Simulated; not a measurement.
# Charge state −3 of V_Zr-V_O in ZrO2 (Pca2_1), part 2 of 2

One charge state (−3) of a complex in ZrO2 (Pca2_1), run in a cell of 96 host atoms with 1 Zr and 1 O taken out.

Plane-wave PAW DFT, PBEsol; relaxation and single points of a defect supercell at fixed charge in a uniform background.

So far: The starting structure; Relaxing the atoms, PBEsol.

### 3. Single point on the relaxed structure

Level of this step: plane-wave PAW DFT, PBEsol; single point of a charged defect supercell on the structure relaxed with PBEsol; PAW set soft_1.

Defect states can disperse in a cell of this size, so the energy is taken again at a 2×2×2 shifted mesh, on the relaxed structure. This run also reports how far each state near the gap is spread, and the spin density at the nuclei.

The sampling is now a 2×2×2 shifted mesh.

Contents of qm3_M1.point/input.yaml:

```yaml
crystal:
  checkpoint: "../qm3_M1.relax.run"
  host: checkpoint
total_charge: -3
basis:
  ecutwfc: 420
  xc_grid: 2
hamiltonian:
  xc: pbesol
  pseudopotentials: { kind: paw, paw: { folder: soft_1 }, xc_functional: pbe }
kpoints:
  mp_grid: { grid: [2, 2, 2], shift: [0.5, 0.5, 0.5] }
magnetization:
  spin_polarized: true
  initial_magnetization: 1
  spin_locking: { lock_magnetization: hard }
scf:
  occupations: { method: fermi_dirac, width: 0.01 }
  max_iter: 60
output:
  forces: true
  eigenvalues: true
  charged_corrections:
    epsilon: [5.41, 5.73, 5.43]
    static_epsilon: [22.67, 29.02, 27.41]
    defect_position: [0.550048, 0.450696, 0.588981]
  eigenstates: { localisation: true }
  populations: true
  efg: {}
checkpoint:
  read: "../qm3_M1.relax.run"
  write: "../qm3_M1.point.run"
  compress: false
  write_wavefunctions: false
  write_every: 100000
```

Command:

```sh
$ dft run input.yaml --threads 4 --pin off --max-ram 15073MiB --backend cpu --events-out ev --progress --plain --runs-dir out
```

Numbers of over 12 decimals in the logs are rounded to 6 here.

What it wrote:

```text
[...]
crystal.checkpoint: the structure is that of <dir>, a `relax` run, at its step 7: its result, under pbesol at a charge of -3 e; 94 atoms read, 0 with a starting moment; crystal.structure_sha256 for this input is
Zr: output.efg is read without spin–orbit coupling, which moves field gradients at and beside such atoms by some per cent and up to a factor of two; PAW files take it under magnetization.noncollinear and magnetization.spin_orbit
[...]
Crystal: 94 atoms, lattice volume = 1076.888 Å³
Basis set: ecut = 420 eV, 21045 PW (Γ), exchange–correlation on 144×160×144 points (8 copies of the dense FFT grid, shifted against one another)
Bands: 471, of which v1, the nominal top of the filled ones, is band 377 counted from 1 (376 counted from 0)
Symmetry: 1 space group operations
[...]
k-points: 4 of 8 (time reversal used)
[...]
Starting moments: Σ|m| = 1 μB on 94 of 94 sites; this step starts from the density that it was given
[...]
SCF iter   6: F=-163446.297876 eV  HF=-163446.297876 eV  |F-HF|=4.31e-9  |Δ(HF+E_count)|=   5.53e-9  Δρ=7.08e-7 (↑7.08e-7 ↓6.81e-7)  dr2=1.81e-8  dr2_m=2.62e-10  M=1.000 μB ∫|m|=1.044 μB  ethr=1.33e-11  ⟨swp⟩=4.1  Hψ=10051  notcnv=0
SCF 1 converged in 6 iterations: F = -163446.297876 eV  dr2 = 1.81e-8
[...]
SCF converged after 6 iterations
Stability checked in part: among states of this total moment the steps that led to this state did not find it unstable. No probe was made; neither looks for a lower state of another moment (fixed_total_moment; see scf.lower_state_search)
Magnetization: 1.0000 μB (377.0000 up, 376.0000 down)
Absolute magnetization: 1.0486 μB (∫|ρ↑−ρ↓|, with the PAW one-centre terms)
[...]
Per-site moments (μB) at R_I (Å): [(0.00171921, 0.833643), (0.00068174, 0.836561), (0.000531158, 0.841662), [... 91 left out ...]
Free energy (F): -163446.297876 eV
[...]
Internal energy: -163446.297876 eV  (E = F + TS)
E sigma→0 (E₀):  -163446.297876 eV
Fermi energy:    14.138615 (↑ 14.167790, ↓ 12.598394) eV
[...]
--- Forces (eV/Å), atoms counted from 1 ---
  atom   1  Zr    -0.00922288     0.00827800     0.01184371
  atom   2  Zr     0.00620167    -0.00407744     0.02386463
  [... 1 atom left out ...]
  atom   4  Zr    -0.00476780    -0.00235278    -0.00762231
  [... 7 atoms left out ...]
  atom  12  O      0.00336771     0.01383478    -0.00141586
  [... 23 atoms left out ...]
  atom  36  O      0.00804376    -0.00117665     0.00628775
  [... 5 atoms left out ...]
  atom  42  O     -0.00315704     0.00409108     0.01243407
  [... 34 atoms left out ...]
  atom  77  Zr     0.00188154     0.00886119    -0.00647476
  [... 6 atoms left out ...]
  atom  84  O     -0.00931986    -0.00670239     0.00470830
  [... 1 atom left out ...]
  atom  86  O     -0.00183540     0.01252576     0.00858088
  [... 2 atoms left out ...]
  atom  89  O     -0.00419818     0.01540249     0.00641083
  [... 1 atom left out ...]
  atom  91  O      0.01447621    -0.00500102    -0.00458830
  [... 1 atom left out ...]
  atom  93  O     -0.00634830    -0.00803405    -0.01137330
  [... 1 atom left out ...]
  max |Σ_I F_I| component: 4.48e-5 eV/Å
--- PAW observables at the nuclei: V_zz in 10²¹ V/m², potentials from the cell's mean, atoms counted from 1 ---
  [... 6 lines on atoms farther from the defect left out ...]
  atom   4  Zr V_zz =   +14.855403   η = 0.1451   by run symmetry: allowed
            electrostatic potential = -5926.103597 V   contact ρ = 507899.721016 e/Å³   contact ρ_s (e/Å³): all electrons +1.286100, valence +1.425480
  [... 14 lines on atoms farther from the defect left out ...]
  atom  12  O  V_zz =    -1.837902   η = 0.8490   by run symmetry: allowed
[...]
atom  36  O  V_zz =    -2.379120   η = 0.4657   by run symmetry: allowed
[...]
atom  42  O  V_zz =    +1.574035   η = 0.7941   by run symmetry: allowed
[...]
atom  77  Zr V_zz =    +8.511354   η = 0.5565   by run symmetry: allowed
[...]
atom  84  O  V_zz =    -2.492373   η = 0.7710   by run symmetry: allowed
[...]
atom  86  O  V_zz =    -2.657912   η = 0.8246   by run symmetry: allowed
[...]
atom  89  O  V_zz =    -2.417788   η = 0.5892   by run symmetry: allowed
[...]
atom  91  O  V_zz =    +1.448705   η = 0.9965   by run symmetry: allowed
[...]
atom  93  O  V_zz =    -2.615759   η = 0.4393   by run symmetry: allowed
[...]
F Makov-Payne    = n/a  (the rows are of the electrons' constant alone; dft place-levels tells what screens the charge)
[...]
--- Band table (eV; the first three rows and the last of 8) ---
[...]
[... further k-points left out ...]
--- Löwdin populations: 94 sites ---
  site symbol       q [e]    m [muB]
     0     Zr     10.6114     0.0039
     1     Zr     10.5980     0.0021
  [... 1 atom left out ...]
     3     Zr     10.7406     0.3396
  [... 7 atoms left out ...]
    11      O      6.6659     0.0000
  [... 23 atoms left out ...]
    35      O      6.6253     0.0023
  [... 5 atoms left out ...]
    41      O      6.6245     0.0052
  [... 34 atoms left out ...]
    76     Zr     10.7204     0.3022
  [... 6 atoms left out ...]
    83      O      6.6619     0.0025
  [... 1 atom left out ...]
    85      O      6.6207    -0.0001
  [... 2 atoms left out ...]
    88      O      6.6816    -0.0029
  [... 1 atom left out ...]
    90      O      6.6062     0.0026
  [... 1 atom left out ...]
    92      O      6.6344    -0.0000
  [... 1 atom left out ...]
  spilling = 0.004344 (of n_electrons = 753.000000)
```

It took 7 min on 4 threads of Arm Neoverse V2, shared host; peak memory 9 GiB.

The column dr2 measures how far the density is from self-consistency, as an energy; F and HF (Harris–Foulkes) agree once it is small.

Under PBEsol at a 2×2×2 shifted mesh the largest force component on this structure is 0.02 eV/Å.

States next to the filling edge at the first k-point, on the run's own zero (eigenstates.tsv). The participation number counts the atoms that a state is spread over, of 94; bands count from 0.

| spin | band | energy (eV) | occupation | participation | largest share on | share |
| --- | --- | --- | --- | --- | --- | --- |
| down | 370 | 10.432 | 1.00 | 30.4 | O42 | 0.11 |
| down | 371 | 10.458 | 1.00 | 25.3 | O42 | 0.14 |
| down | 372 | 10.493 | 1.00 | 24.7 | O42 | 0.11 |
| down | 373 | 10.527 | 1.00 | 29.2 | O88 | 0.10 |
| down | 374 | 10.622 | 1.00 | 15.5 | O86 | 0.14 |
| down | 375 | 10.729 | 1.00 | 9.9 | O36 | 0.20 |
| down | 376 | 14.468 | 0.00 | 26.1 | Zr77 | 0.12 |
| down | 377 | 14.569 | 0.00 | 47.4 | Zr8 | 0.05 |
| down | 378 | 14.632 | 0.00 | 43.7 | Zr5 | 0.05 |
| down | 379 | 14.644 | 0.00 | 44.9 | Zr49 | 0.07 |
| down | 380 | 14.736 | 0.00 | 46.3 | Zr27 | 0.06 |
| up | 371 | 10.454 | 1.00 | 29.2 | O42 | 0.12 |
| up | 372 | 10.491 | 1.00 | 25.1 | O42 | 0.11 |
| up | 373 | 10.524 | 1.00 | 29.0 | O88 | 0.10 |
| up | 374 | 10.619 | 1.00 | 15.3 | O86 | 0.14 |
| up | 375 | 10.725 | 1.00 | 10.0 | O36 | 0.19 |
| up | 376 | 13.805 | 1.00 | 8.6 | Zr4 | 0.23 |
| up | 377 | 14.542 | 0.00 | 55.8 | Zr8 | 0.04 |
| up | 378 | 14.575 | 0.00 | 39.2 | Zr77 | 0.08 |
| up | 379 | 14.615 | 0.00 | 46.7 | Zr7 | 0.06 |
| up | 380 | 14.708 | 0.00 | 46.1 | Zr79 | 0.05 |
| up | 381 | 14.744 | 0.00 | 42.0 | Zr27 | 0.08 |

Under PBEsol at the first k-point of a 2×2×2 shifted mesh, the highest filled state is spin up, spread over 9 of 94 atoms, and the lowest empty one, 0.66 eV above it, is spin down, spread over 26 of 94 atoms.

Löwdin populations of the atoms near the centre, and their excess over far atoms of the same element, which can also hold differences between inequivalent host sites (the log counts sites from 0):

| atom | distance from the centre (Å) | electrons | excess |
| --- | --- | --- | --- |
| O42 | 2.29 | 6.625 | -0.056 |
| O91 | 2.55 | 6.606 | -0.074 |
| O86 | 2.71 | 6.621 | -0.060 |
| O36 | 2.88 | 6.625 | -0.055 |
| O84 | 2.92 | 6.662 | -0.019 |
| Zr4 | 2.95 | 10.741 | 0.126 |
| O89 | 2.97 | 6.682 | 0.001 |
| Zr77 | 2.97 | 10.720 | 0.106 |

The largest moments in the atoms' spheres: Zr4 0.09, Zr77 0.08, O90 0.02, Zr28 0.01, Zr49 0.01, O40 0.01 μB.

Isotropic hyperfine couplings from the contact spin densities (Fermi contact term with core polarisation, no dipolar part), the largest:

| atom | isotope | distance from the centre (Å) | contact spin density (e/Å³) | A (MHz) |
| --- | --- | --- | --- | --- |
| Zr4 | 91Zr | 2.95 | 1.29 | -79.5 |
| Zr77 | 91Zr | 2.97 | 0.963 | -59.6 |
| Zr49 | 91Zr | 5.37 | 0.274 | -17.0 |
| O9 | 17O | 4.79 | 0.123 | -11.1 |
| O80 | 17O | 4.88 | 0.111 | -10.0 |
| O42 | 17O | 2.29 | 0.0935 | -8.4 |
| O90 | 17O | 3.43 | 0.0785 | -7.1 |
| Zr1 | 91Zr | 5.50 | 0.0823 | -5.1 |
| Zr53 | 91Zr | 5.52 | 0.0721 | -4.5 |
| Zr73 | 91Zr | 5.72 | 0.0704 | -4.4 |

From the caveats of place-levels on the PBEsol run of this state at a 2×2×2 shifted mesh, each cut to its opening words:

- charge −3 (1 μB): it parts from the run at its places by a charge that spreads by about 2.3 Å along one vector (1.8 Å or more is wide), by the spins about the atoms, where the [...]
- charge −3 (1 μB): its displacements don't fall off away from the defect: farther atoms stand 0.036 Å off the host's places

### 4. What came out

```json
{
  "charge": "−3",
  "total moment": "1.00 μB, locked in the input",
  "energy gained in the first finished relaxation of this state as set up": "5.24 eV, from the randomly displaced start",
  "largest displacement from the ideal sites": "0.54 Å",
  "atoms nearest to the centre": "O 2.29, O 2.55, O 2.71, O 2.88, O 2.92, Zr 2.95, O 2.97, Zr 2.97 Å",
  "correction by place-levels, image charge and alignment (PBEsol)": "1.98 eV",
  "highest filled state at the first k-point": "spin up, spread over 9 of 94 atoms",
  "lowest empty state at the first k-point": "0.66 eV above it, spin down, spread over 26 of 94 atoms",
  "largest contact hyperfine coupling": "-80 MHz (91Zr, Zr4)"
}
```

In words: At charge −3 the cell relaxes by 5.24 eV from its start (a figure that depends in part on that start) in its first finished relaxation; after the last one (PBEsol) atoms stand up to 0.54 Å from the ideal sites; at the first k-point the highest filled state is spread over 9 of 94 atoms and the lowest empty one lies 0.66 eV above it. place-levels (PBEsol) holds charge −3 at 1 μB, and puts (−2/−3) at 3.80 eV above the valence top, with a gap of 3.86 eV. The energy fell by 5.243 eV from the randomly displaced start; against the sites as typed, O36 ends farthest off, by 0.54 Å, once the mean shift is taken out. Against a neutral run at the same places, place-levels reads the difference in charge as wide (2.27 Å where it is widest against the cell, wide from 1.76 Å); the carrier so read can be that of either run. Limits: PBEsol makes the gap too small and tends to spread out bound carriers.

[Logs are printed without paths, hosts, clocks, repeated set-up lines and the standing remarks that a program may print on its own settings, such as how far it seeks lower states.]

[Hosts, paths, dates, database ids (printed as entryN), source tags and the programs' standing remarks are cut or masked in the printed files.]

[A defect's name tells the site on which it was built; relaxed atoms can leave that site.]

[For some hosts the program warned that the k-mesh of the response run may be too coarse for force constants and the static dielectric constant; such warnings are not shown here.]
